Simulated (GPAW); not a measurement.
Consider Cu2Se (Fm-3m).

```
Se Cu
1.0
     0.00000    2.90101    2.90101
     2.90101    0.00000    2.90101
     2.90101    2.90101    0.00000
Se Cu
1 2
Direct
  0.00000 0.00000 0.00000
  0.25000 0.25000 0.25000
  0.75000 0.75000 0.75000
```

Absorber: atom 2, with 4 Se at 2.51 Å (tetrahedral, site symmetry -43m). Method: GPAW, LDA, excited-electron core hole (neutral cell), 18-atom cell with 7.1 Å between holes, 3×3×3 k points, dipole transitions, Gaussian full width 1.55 eV up to 4 eV, rising linearly to 3.5 eV at 25 eV.

Where do the maxima of the Cu K edge fall?

Main maxima up to 30 eV above the zero (height): 3.4 eV (1.26), 9.0 eV (1.27), 12.0 eV (1.59) and 24.8 eV (1.03). A K edge sees empty p states on the absorber. The total-energy difference is 8991.66 eV. One term is added: -29.79 eV, since the hole is spin-paired here and a spin-polarised one costs that much less in the free atom (computed apart). The photon energy is then 8961.87 eV. The tabulated edge of the element is 8979 eV. The functional leaves an error in such absolute values: in the free atom LDA prices this hole 18.3 eV below PBE (computed apart), and PBE is itself good to a few eV.

The Cu K spectrum (energy from the lowest empty level; intensity scaled to a mean of 1 over the first 20 eV):

| E (eV) | intensity |
| --- | --- |
| -2.0 | 0.00 |
| -1.4 | 0.00 |
| -0.8 | 0.02 |
| -0.2 | 0.11 |
| 0.4 | 0.31 |
| 1.0 | 0.52 |
| 1.6 | 0.61 |
| 2.2 | 0.75 |
| 2.8 | 1.07 |
| 3.4 | 1.26 |
| 4.0 | 1.13 |
| 4.6 | 0.94 |
| 5.2 | 0.87 |
| 5.8 | 0.90 |
| 6.4 | 0.99 |
| 7.0 | 1.08 |
| 7.6 | 1.16 |
| 8.2 | 1.23 |
| 8.8 | 1.26 |
| 9.4 | 1.26 |
| 10.0 | 1.24 |
| 10.6 | 1.32 |
| 11.2 | 1.47 |
| 11.8 | 1.58 |
| 12.4 | 1.58 |
| 13.0 | 1.46 |
| 13.6 | 1.28 |
| 14.2 | 1.08 |
| 14.8 | 0.91 |
| 15.4 | 0.79 |
| 16.0 | 0.72 |
| 16.6 | 0.68 |
| 17.2 | 0.67 |
| 17.8 | 0.67 |
| 18.4 | 0.69 |
| 19.0 | 0.73 |
| 19.6 | 0.77 |
| 20.2 | 0.80 |
| 20.8 | 0.81 |
| 21.4 | 0.82 |
| 22.0 | 0.83 |
| 22.6 | 0.87 |
| 23.2 | 0.93 |
| 23.8 | 0.99 |
| 24.4 | 1.02 |
| 25.0 | 1.02 |
| 25.6 | 1.00 |
| 26.2 | 0.96 |
| 26.8 | 0.92 |
| 27.4 | 0.88 |
| 28.0 | 0.87 |
| 28.6 | 0.89 |
| 29.2 | 0.94 |
| 29.8 | 0.99 |
| 30.4 | 1.02 |
| 31.0 | 0.99 |
| 31.6 | 0.92 |

The script folds with a Gaussian, whereas the core hole's own line is a Lorentzian, so the onset is too steep and the first peak too high. The unit cell's mesh shows no gap over 0.35 eV. That is right for a metallic compound; for a small-gap or correlated insulator it would be the fault of the functional or of the assumed magnetic order, and the hole would be screened too well. The mesh is coarse (0.36 Å⁻¹ between points), so small maxima may be mesh ripples. The structure is a computed Materials Project entry and may be a hypothetical form.

What the underlying runs cost (GPAW, LDA, Cu2Se, cutoff 430 eV), all on 4 MPI ranks of Arm Neoverse V1, shared host:

| run | atoms | k-mesh | spectrum's k-mesh | empty bands | core hole | wall time |
| --- | --- | --- | --- | --- | --- | --- |
| SCF | 3 | 7×7×7 | – | – | – | 8 s |
| core-level spectrum | 18 | 3×3×3 | 3×3×3 | 177 | XCH | 4.5 min |

[Banner, clock and machine lines of the logs are left out without a mark of their own.]

[Logs are printed without paths, hosts, clocks, repeated set-up lines and the standing remarks that a program may print on its own settings, such as how far it seeks lower states.]

[Hosts, paths, dates, database ids (printed as entryN), source tags and the programs' standing remarks are cut or masked in the printed files.]

[Lists of maxima count a maximum above −3 eV only where it reaches 4 % of the highest in the window and stands out from its surroundings by 2 % of it (1.5 % where it reaches 55 %); shoulders and weaker maxima are passed over, and of the rest the first, up to two pre-edge ones and the few strongest are named.]
